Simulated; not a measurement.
**Ba2FeMoO6: parallel and opposed starts**

Aim: find out whether Ba2FeMoO6 carries moments, and which collinear order costs least.

Method: PBE with U = 4.5 eV on Fe d and U = 2 eV on Mo d; plane-wave spin-polarised DFT, collinear, default PAW files, self-consistent single point.

**1. Set-up**

It takes space group Fm-3m (No. 225, cubic). Conventional cell: a = 8.069 Å, b = 8.069 Å, c = 8.069 Å, α = 90.00°, β = 90.00°, γ = 90.00°. Nearest to Ba lie 12 O at 2.85 Å. Fe has 6 O at 2.07 Å nearest. Mo has 6 O at 1.96 Å nearest. Nearest to O lie 1 Mo at 1.96 Å and 1 Fe at 2.07 Å and 4 Ba at 2.85 Å. Farther neighbours and most contacts between anions are not listed.

**2. Order 1, typed as ferro ++**

A self-consistent run from these starting moments shows which magnetic state they lead to.

All moments start parallel, the simplest order.

Input file input.yaml:

```yaml
crystal:
  lattice:
    - [0.0, 4.0345, 4.0345]
    - [4.0345, 0.0, 4.0345]
    - [4.0345, 4.0345, 0.0]
  atoms:
    - { symbol: Ba, position: [0.25, 0.25, 0.25] }
    - { symbol: Ba, position: [0.75, 0.75, 0.75] }
    - { symbol: Fe, position: [0.5, 0.5, 0.5], spin: 4.0 }
    - { symbol: Mo, position: [0.0, 0.0, 0.0], spin: 2.0 }
    - { symbol: O, position: [0.7568, 0.2432, 0.2432] }
    - { symbol: O, position: [0.2432, 0.7568, 0.2432] }
    - { symbol: O, position: [0.2432, 0.7568, 0.7568] }
    - { symbol: O, position: [0.7568, 0.2432, 0.7568] }
    - { symbol: O, position: [0.2432, 0.2432, 0.7568] }
    - { symbol: O, position: [0.7568, 0.7568, 0.2432] }
magnetization:
  spin_polarized: true
kpoints:
  mp_grid: { grid: [8, 8, 8] }
hamiltonian:
  xc: pbe
  hubbard:
    sites:
      - { species: Fe, l: d, u_eff: 4.5 }
      - { species: Mo, l: d, u_eff: 2.0 }
scf:
  occupations: { method: fermi_dirac, width: 0.05 }
checkpoint:
  write: ground.run
  compress: false
  write_wavefunctions: false
  write_every: 100000
```

On the command line:

```bash
$ dft run input.yaml --threads 8 --pin off --max-ram 15360MiB --backend cpu --events-out ev --progress --plain --runs-dir out
```

Numbers of over 12 decimals in the logs are rounded to 6 here.

Log:

```text
Ba: projections on atomic orbitals take those of the free atom [Kr 4d10] 5s2 5p6 6s2, of charge +0.00 (hamiltonian.pseudopotentials.projection_atoms); the dataset's partial waves leave at most 9.7e-6 of an orbital's norm unspanned inside its sphere
Fe: projections on atomic orbitals take those of the free atom [Ne] 3s2 3p6 3d6 4s2, of charge +0.00 (hamiltonian.pseudopotentials.projection_atoms); the dataset's partial waves leave at most 1.1e-6 of an orbital's norm unspanned inside its sphere
Mo: projections on atomic orbitals take those of the free atom [Ar 3d10] 4s2 4p6 4d5 5s1, of charge +0.00 (hamiltonian.pseudopotentials.projection_atoms); the dataset's partial waves leave at most 6.0e-6 of an orbital's norm unspanned inside its sphere
O: projections on atomic orbitals take those of the free atom [He] 2s2 2p4, of charge +0.00 (hamiltonian.pseudopotentials.projection_atoms); the dataset's partial waves leave at most 1.9e-8 of an orbital's norm unspanned inside its sphere
Engine: dft, aarch64-unknown-linux-gnu
Pseudopotentials: kind: paw
Pseudopotential: Ba, paw, valence charge 10, recommended cutoff 420 eV (normal), Ba.paw
Pseudopotential: Fe, paw, valence charge 16, recommended cutoff 420 eV (normal), Fe.paw
Pseudopotential: Mo, paw, valence charge 14, recommended cutoff 420 eV (normal), Mo.paw
Pseudopotential: O, paw, valence charge 6, recommended cutoff 420 eV (normal), O.paw
Functional definition: PBE
  parameter kappa = 0.804
  parameter beta = 0.066725
  exchange = pbe_x(kappa = kappa, mu = beta*pi^2/3)
  correlation = pbe_c(beta = beta)
Crystal: 10 atoms, lattice volume = 131.341 Å³
Basis set: ecut = 420 eV, 2637 PW (Γ)
Bands: 56, of which v1, the nominal top of the filled ones, is band 43 counted from 1 (42 counted from 0)
Symmetry: 48 space group operations
Space group: Fm-3m (ITA 225), of the structure as read, at distance tolerance 5.1e-5 Å
Magnetic group: BNS 225.116 (UNI 1618), of the structure as read, at distance tolerance 5.1e-5 Å
k-points: 29 of 512
Non-local potential: Ba, projectors of the file, l = 0: 3, l = 1: 2, l = 2: 2, l = 3: 2
Non-local potential: Fe, projectors of the file, l = 0: 3, l = 1: 2, l = 2: 3, l = 3: 1
Non-local potential: Mo, projectors of the file, l = 0: 3, l = 1: 2, l = 2: 2, l = 3: 1
Non-local potential: O, projectors of the file, l = 0: 2, l = 1: 2, l = 2: 1
PAW form: soft (Blöchl's): semilocal exchange-correlation on the pseudo side does not see the compensation charge
PAW one-centre angular grid: Ba, 194 points (default); XC on 64 Gauss nodes
PAW one-centre angular grid: Fe, 590 points (default); XC on 64 Gauss nodes
PAW one-centre angular grid: Mo, 590 points (default); XC on 64 Gauss nodes
PAW one-centre angular grid: O, 110 points (default); XC on 64 Gauss nodes
Initial density: superposition of atomic densities (chi_scale 0.1, normalization cell, long waves kept (reshape's long-wave potential 0.00 eV rms))
Starting moments: Σ|m| = 6 μB on 2 of 10 sites
Initial wavefunctions: pseudopotential atomic-orbital guess
Functional: x = pbe(κ = 0.804, μ = 0.219515), c = pbe(β = 0.066725)
SCF iter   1: F=—  HF=-24750.885327 eV  |F-HF|=—  |Δ(HF+E_count)|=         —  Δρ=8.41e-2 (↑8.41e-2 ↓6.00e-2)  dr2=4.20e1  dr2_m=1.67e0  M=4.000 μB ∫|m|=4.003 μB  β_m=0.30  ethr=3.10e-3  ⟨swp⟩=10.8  Hψ=16192  notcnv=0  defer=11
preconditioner: auto → Kerker (q_TF=auto, 2.542 Å⁻¹)  [metal: Δε(μ)=0.002 eV  Ē_g=12.398 eV  σ=0.050 eV  W_gap=0.01  n_scr=26 (ndim 8)  ℏωp=26.3 eV  f_vac=0.000  D(μ)=6.18/eV (n_scr^D=58)]
spin=Collinear: Kerker preconditioning applied to the charge; magnetization (m = ρ↑ − ρ↓) channel mixes plain (no charge-response kernel on spin).
SCF iter   2: F=—  HF=-24746.074421 eV  |F-HF|=—  |Δ(HF+E_count)|=    4.81e0  Δρ=5.60e-2 (↑5.60e-2 ↓2.49e-2)  dr2=1.60e1  dr2_m=7.99e-1  M=4.000 μB ∫|m|=4.096 μB  β_m=0.30  ethr=3.10e-3  ⟨swp⟩=3.7  Hψ=7234  notcnv=0  defer=307
SCF iter   3: F=—  HF=-24744.149124 eV  |F-HF|=—  |Δ(HF+E_count)|=    1.93e0  Δρ=5.83e-2 (↑1.37e-2 ↓5.83e-2)  dr2=5.72e0  dr2_m=1.04e0  M=5.503 μB ∫|m|=5.512 μB  β_m=0.30  ethr=3.10e-3  ⟨swp⟩=5.7  Hψ=8431  notcnv=0  defer=262
SCF iter   4: F=—  HF=-24744.779553 eV  |F-HF|=—  |Δ(HF+E_count)|=   6.30e-1  Δρ=3.88e-2 (↑3.88e-2 ↓3.18e-2)  dr2=9.28e0  dr2_m=3.43e-1  M=4.000 μB ∫|m|=4.072 μB  β_m=0.30  ethr=3.10e-3  ⟨swp⟩=4.7  Hψ=7434  notcnv=0  defer=256
SCF iter   5: F=—  HF=-24744.963918 eV  |F-HF|=—  |Δ(HF+E_count)|=   1.84e-1  Δρ=5.50e-2 (↑2.49e-2 ↓5.50e-2)  dr2=1.23e1  dr2_m=7.31e-1  M=5.388 μB ∫|m|=5.399 μB  β_m=0.30  ethr=3.10e-3  ⟨swp⟩=6.1  Hψ=10129  notcnv=0  defer=271
SCF iter   6: F=—  HF=-24743.969883 eV  |F-HF|=—  |Δ(HF+E_count)|=   9.94e-1  Δρ=3.88e-2 (↑8.91e-3 ↓3.88e-2)  dr2=3.56e0  dr2_m=3.62e-1  M=5.278 μB ∫|m|=5.293 μB  β_m=0.30  ethr=3.10e-3  ⟨swp⟩=4.4  Hψ=6741  notcnv=0  defer=268
SCF iter   7: F=—  HF=-24743.633577 eV  |F-HF|=—  |Δ(HF+E_count)|=   3.36e-1  Δρ=1.91e-2 (↑9.34e-3 ↓1.91e-2)  dr2=8.17e-1  dr2_m=1.32e-1  M=4.884 μB ∫|m|=4.930 μB  β_m=0.30  ethr=3.10e-3  ⟨swp⟩=3.5  Hψ=5362  notcnv=0  defer=267
SCF iter   8: F=—  HF=-24743.547483 eV  |F-HF|=—  |Δ(HF+E_count)|=   8.61e-2  Δρ=1.00e-2 (↑7.36e-3 ↓1.00e-2)  dr2=7.63e-2  dr2_m=8.07e-2  M=4.436 μB ∫|m|=4.528 μB  β_m=0.30  ethr=9.50e-4  ⟨swp⟩=4.5  Hψ=7127  notcnv=0  defer=229
SCF iter   9: F=—  HF=-24743.595009 eV  |F-HF|=—  |Δ(HF+E_count)|=   4.75e-2  Δρ=9.08e-3 (↑9.08e-3 ↓8.06e-3)  dr2=6.33e-3  dr2_m=8.70e-2  M=4.241 μB ∫|m|=4.490 μB  β_m=0.30  ethr=8.87e-5  ⟨swp⟩=4.3  Hψ=7092  notcnv=0  defer=188
SCF iter  10: F=—  HF=-24743.649071 eV  |F-HF|=—  |Δ(HF+E_count)|=   5.41e-2  Δρ=9.46e-3 (↑7.22e-3 ↓9.46e-3)  dr2=4.24e-2  dr2_m=7.90e-2  M=4.138 μB ∫|m|=4.613 μB  β_m=0.30  ethr=7.36e-6  ⟨swp⟩=3.2  Hψ=6588  notcnv=0  defer=184
[...]
spin-set hold released at iteration 13 (site moments contracting): the magnetisation degrees of freedom join the quasi-Newton model from the next iteration; the mixer history was flushed
[...]
SCF 1 converged in 25 iterations: F = -24743.802387 eV  dr2 = 3.39e-9
  greatest PAW one-centre occupation: 1.003 electrons in one spin orbital (limit 2), on the Fe atom at site 2 (counted from 0), in its partial waves of l = 1
Symmetry: 12 space group operations
k-points: 65 of 512
Initial density: read from a saved state, or passed on in memory by an earlier SCF of this step, an earlier step, the calling program or the single point that the run made first
Starting moments: Σ|m| = 6 μB on 2 of 10 sites; this step starts from the density that it was given
[...]
preconditioner: auto → Resta (q_TF=auto, 2.542 Å⁻¹)  ε∞=5.1  [insulator: Δε(μ)=1.409 eV  Ē_g=13.325 eV  σ=0.050 eV  W_gap=1.00  n_scr=26 (ndim 8)  ℏωp=27.1 eV  f_vac=0.000  D(μ)=0.00/eV (n_scr^D=0)  ε∞_Penn≈5.1]
spin=Collinear: Resta preconditioning applied to the charge; magnetization (m = ρ↑ − ρ↓) channel mixes plain (no charge-response kernel on spin).
[...]
SCF 2 converged in 8 iterations: F = -24744.126063 eV  dr2 = 2.91e-9
  greatest PAW one-centre occupation: 1.005 electrons in one spin orbital (limit 2), on the Fe atom at site 2 (counted from 0), in its partial waves of l = 1
Symmetry: 8 space group operations
k-points: 95 of 512
[...]
preconditioner: auto → Resta (q_TF=auto, 2.542 Å⁻¹)  ε∞=5.1  [insulator: Δε(μ)=1.142 eV  Ē_g=13.325 eV  σ=0.050 eV  W_gap=1.00  n_scr=26 (ndim 8)  ℏωp=27.1 eV  f_vac=0.000  D(μ)=0.00/eV (n_scr^D=0)  ε∞_Penn≈5.1]
spin=Collinear: Resta preconditioning applied to the charge; magnetization (m = ρ↑ − ρ↓) channel mixes plain (no charge-response kernel on spin).
[...]
preconditioner: auto → Kerker (q_TF=auto, 2.542 Å⁻¹)  [metal: Δε(μ)=0.008 eV  Ē_g=13.367 eV  σ=0.050 eV  W_gap=0.04  n_scr=26 (ndim 8)  ℏωp=27.1 eV  f_vac=0.000  D(μ)=1.86/eV (n_scr^D=14)]
spin=Collinear: Kerker preconditioning applied to the charge; magnetization (m = ρ↑ − ρ↓) channel mixes plain (no charge-response kernel on spin).
[...]
SCF 3 converged in 8 iterations: F = -24744.131850 eV  dr2 = 2.08e-8
[...]
eigensolver tolerance schedule: the retry pair's looser diagonalisation over-reported the residual by 9897.91 of it (diagonalisation noise at 1.97 of the residual, at the tolerance the schedule requests for it); recorded, not acted on — ethr = c·dr2/N_el stays at c = 1.0e-1
preconditioner: auto → Resta (q_TF=auto, 2.542 Å⁻¹)  ε∞=5.1  [insulator: Δε(μ)=0.416 eV  Ē_g=13.307 eV  σ=0.050 eV  W_gap=0.96  n_scr=26 (ndim 8)  ℏωp=27.1 eV  f_vac=0.000  D(μ)=0.01/eV (n_scr^D=0)  ε∞_Penn≈5.1]
spin=Collinear: Resta preconditioning applied to the charge; magnetization (m = ρ↑ − ρ↓) channel mixes plain (no charge-response kernel on spin).
[...]
SCF 4 converged in 3 iterations: F = -24744.131850 eV  dr2 = 2.80e-10
Symmetry: 4 space group operations
k-points: 150 of 512
Initial wavefunctions: those read from a saved state, or passed on in memory by an earlier step or the calling program
[...]
preconditioner: auto → Resta (q_TF=auto, 2.542 Å⁻¹)  ε∞=5.2  [insulator: Δε(μ)=0.416 eV  Ē_g=13.307 eV  σ=0.050 eV  W_gap=0.96  n_scr=26 (ndim 8)  ℏωp=27.1 eV  f_vac=0.000  D(μ)=0.01/eV (n_scr^D=0)  ε∞_Penn≈5.2]
spin=Collinear: Resta preconditioning applied to the charge; magnetization (m = ρ↑ − ρ↓) channel mixes plain (no charge-response kernel on spin).
[...]
an SCF along what the orbitals of the run's state read of its open shells (or to have them read: on a GPU, or by another smearing), with 44 of the crystal's symmetry operations given up (150 k-points in place of 29), reached no lower state that the run goes on to. This is no proof of a minimum
Starting moments: Σ|m| = 9 μB on 2 of 10 sites
[...]
preconditioner: auto → Kerker (q_TF=auto, 2.542 Å⁻¹)  [metal: Δε(μ)=0.027 eV  Ē_g=12.368 eV  σ=0.050 eV  W_gap=0.13  n_scr=26 (ndim 8)  ℏωp=26.3 eV  f_vac=0.000  D(μ)=6.74/eV (n_scr^D=58)]
spin=Collinear: Kerker preconditioning applied to the charge; magnetization (m = ρ↑ − ρ↓) channel mixes plain (no charge-response kernel on spin).
[...]
SCF iter  10: F=—  HF=-24743.802221 eV  |F-HF|=—  |Δ(HF+E_count)|=   1.14e-3  Δρ=4.29e-4 (↑4.29e-4 ↓3.38e-4)  dr2=1.99e-4  dr2_m=1.59e-4  M=4.000 μB ∫|m|=5.213 μB  β_m=0.98  ethr=2.64e-5  ⟨swp⟩=2.4  Hψ=13378  notcnv=0  defer=630
SCF iter  11: F=—  HF=-24743.802355 eV  |F-HF|=—  |Δ(HF+E_count)|=   1.33e-4  Δρ=2.58e-4 (↑2.58e-4 ↓2.17e-4)  dr2=1.30e-4  dr2_m=5.37e-5  M=4.000 μB ∫|m|=5.186 μB  β_m=0.92  ethr=2.31e-7  ⟨swp⟩=2.2  Hψ=18763  notcnv=0  defer=630
SCF iter  12: F=—  HF=-24743.802401 eV  |F-HF|=—  |Δ(HF+E_count)|=   4.67e-5  Δρ=1.05e-4 (↑9.37e-5 ↓1.05e-4)  dr2=2.16e-5  dr2_m=8.20e-6  M=4.000 μB ∫|m|=5.194 μB  β_m=0.96  ethr=1.51e-7  ⟨swp⟩=1.5  Hψ=11510  notcnv=0  defer=630
SCF iter  13: F=—  HF=-24743.802427 eV  |F-HF|=—  |Δ(HF+E_count)|=   2.51e-5  Δρ=1.03e-4 (↑3.54e-5 ↓1.03e-4)  dr2=1.53e-5  dr2_m=2.29e-6  M=4.000 μB ∫|m|=5.199 μB  β_m=0.98  ethr=2.51e-8  ⟨swp⟩=2.0  Hψ=18383  notcnv=0  defer=630
SCF iter  14: F=—  HF=-24743.802459 eV  |F-HF|=—  |Δ(HF+E_count)|=   3.27e-5  Δρ=1.08e-4 (↑2.18e-5 ↓1.08e-4)  dr2=7.78e-6  dr2_m=3.60e-6  M=4.000 μB ∫|m|=5.197 μB  β_m=0.99  ethr=1.78e-8  ⟨swp⟩=2.0  Hψ=17542  notcnv=0  defer=630
SCF iter  15: F=—  HF=-24743.802440 eV  |F-HF|=—  |Δ(HF+E_count)|=   1.90e-5  Δρ=9.46e-5 (↑2.18e-5 ↓9.46e-5)  dr2=6.63e-6  dr2_m=2.58e-6  M=4.000 μB ∫|m|=5.198 μB  β_m=0.99  ethr=9.04e-9  ⟨swp⟩=2.0  Hψ=14718  notcnv=0  defer=630
SCF iter  16: F=—  HF=-24743.802404 eV  |F-HF|=—  |Δ(HF+E_count)|=   3.65e-5  Δρ=5.63e-5 (↑7.20e-6 ↓5.63e-5)  dr2=2.65e-6  dr2_m=9.31e-7  M=4.000 μB ∫|m|=5.198 μB  β_m=1.00  ethr=7.71e-9  ⟨swp⟩=2.1  Hψ=18222  notcnv=0  defer=630
SCF iter  17: F=—  HF=-24743.802389 eV  |F-HF|=—  |Δ(HF+E_count)|=   1.48e-5  Δρ=2.60e-5 (↑4.49e-6 ↓2.60e-5)  dr2=1.01e-6  dr2_m=2.17e-7  M=4.000 μB ∫|m|=5.199 μB  β_m=1.00  ethr=3.08e-9  ⟨swp⟩=3.0  Hψ=19240  notcnv=0  defer=630
SCF iter  18: F=—  HF=-24743.802388 eV  |F-HF|=—  |Δ(HF+E_count)|=   1.44e-6  Δρ=1.52e-5 (↑1.20e-6 ↓1.52e-5)  dr2=4.25e-7  dr2_m=6.62e-8  M=4.000 μB ∫|m|=5.199 μB  β_m=1.00  ethr=1.17e-9  ⟨swp⟩=2.2  Hψ=17833  notcnv=0  defer=630
SCF iter  19: F=-24743.802387 eV  HF=-24743.802387 eV  |F-HF|=6.91e-9  |Δ(HF+E_count)|=   7.26e-8  Δρ=2.75e-6 (↑2.75e-6 ↓2.75e-6)  dr2=1.61e-8  dr2_m=5.21e-9  M=4.000 μB ∫|m|=5.199 μB  ethr=1.16e-10  ⟨swp⟩=2.6  Hψ=28467  notcnv=0
SCF 5 converged in 19 iterations: F = -24743.802387 eV  dr2 = 1.61e-8
SCF converged after 3 iterations
Magnetization: 4.0000 μB (45.0000 up, 41.0000 down)
Absolute magnetization: 4.0928 μB (∫|ρ↑−ρ↓|, with the PAW one-centre terms)
Spin contamination: 0.0399 ħ² per cell (⟨S²⟩ above its minimum at these occupations)
Per-site moments (μB) at R_I (Å): [(-0.00120462, 1.177007), (-0.00120462, 1.177007), (3.442012, 0.854749), (0.011743, 0.809482), (0.036458, 0.809482), (0.032095, 0.809482), (0.036458, 0.809482), (0.032095, 0.809482), (0.036458, 0.809482), (0.036458, 0.809482)]
Free energy (F): -24744.131850 eV
Harris-Foulkes:  -24744.131850 eV  (|F-HF|=4.73e-11)
Internal energy: -24744.131713 eV  (E = F + TS)
E sigma→0 (E₀):  -24744.131781 eV
Entropy (-TS):   -0.000137 eV (-0.014 meV/atom)
Fermi energy:    12.236092 eV
--- Per-component energies (eV) ---
  E_band       = -416.722136
  E_kinetic    = 2170.635404
  E_local      = -6611.467980  (includes V_loc(G=0)·N_el)
  E_nonlocal   = 771.660112
  E_hartree    = 2606.585719
  E_xc         = -1081.509940
  E_vxc        = -1218.631455  (∫ρ·V_xc dr)
  E_hubbard    = 3.359212  (on-site DFT+U / exact-exchange correction)
  E_vhub       = -11.351746  (the Hubbard potential's part of the band-sum identity)
  E_paw        = -15969.522632  (= ΣΔE_a)
  E_vpaw       = -730.753062  (= ΣTr[D̂ρ^β])
  E_aug_tail   = 0.015162  (compensation charges beyond the density's cutoff)
  E_ewald      = -6633.886770
  E_smearing   = -0.000137  (= −TS)
  E_closure    = 0.000000  (closes the sum)
  Σ components = -24744.131850   (vs F -24744.131850, Δ=0.00e0)
--- Band table (eV; the first three rows and the last of 190) ---
  k-point 0 ↑: bands = [... 39 lower, 10.2040, 10.2129, 10.2319, 10.4464, 10.4879, 10.4976, 13.1690, 13.1999, ... 9 higher]
  k-point 1 ↑: bands = [... 39 lower, 10.0538, 10.3295, 10.3779, 10.4291, 10.4619, 10.5292, 13.1694, 13.2084, ... 9 higher]
  k-point 2 ↑: bands = [... 39 lower, 9.8636, 10.1266, 10.1667, 10.3079, 10.8763, 11.0074, 13.1519, 13.2123, ... 9 higher]
  k-point 94 ↓: bands = [... 39 lower, 10.4613, 12.0006, 12.4164, 13.5609, 13.6040, 15.2900, 15.5409, 15.7227, ... 9 higher]
Occupation matrices written to <dir>
```

The job ended after 3.6 min (8 threads of Arm Neoverse V2, shared host; peak memory 5.4 GiB; 28 min of CPU time).

In the SCF lines HF is the Harris–Foulkes energy and dr2 the Hartree energy of the density residual, in eV; the loop may stop once dr2 is under the threshold and the program's other checks hold. Hψ counts applications of the Hamiltonian.

Site moment by atom:

```csv
atom,site moment (μB)
Ba1,0.00
Ba2,0.00
Fe3,3.44
Mo4,0.01
O5,0.04
O6,0.03
O7,0.04
O8,0.03
O9,0.04
O10,0.04
```

The run ends ferromagnetic, with moments up to 3.44 μB; some typed moments fell under 0.15 μB.

(Part 1 of 3 ends here.)

[Logs and program files are shortened in this print: banners, set-up blocks, solver, clock and traceback lines can be left out without a mark of their own.]

[Logs are printed without paths, hosts, clocks, repeated set-up lines and the standing remarks that a program may print on its own settings, such as how far it seeks lower states.]

[Hosts, paths, dates, database ids (printed as entryN), source tags and the programs' standing remarks are cut or masked in the printed files.]

[Where a cell is said to come from a database of computed structures, the database is the Materials Project.]
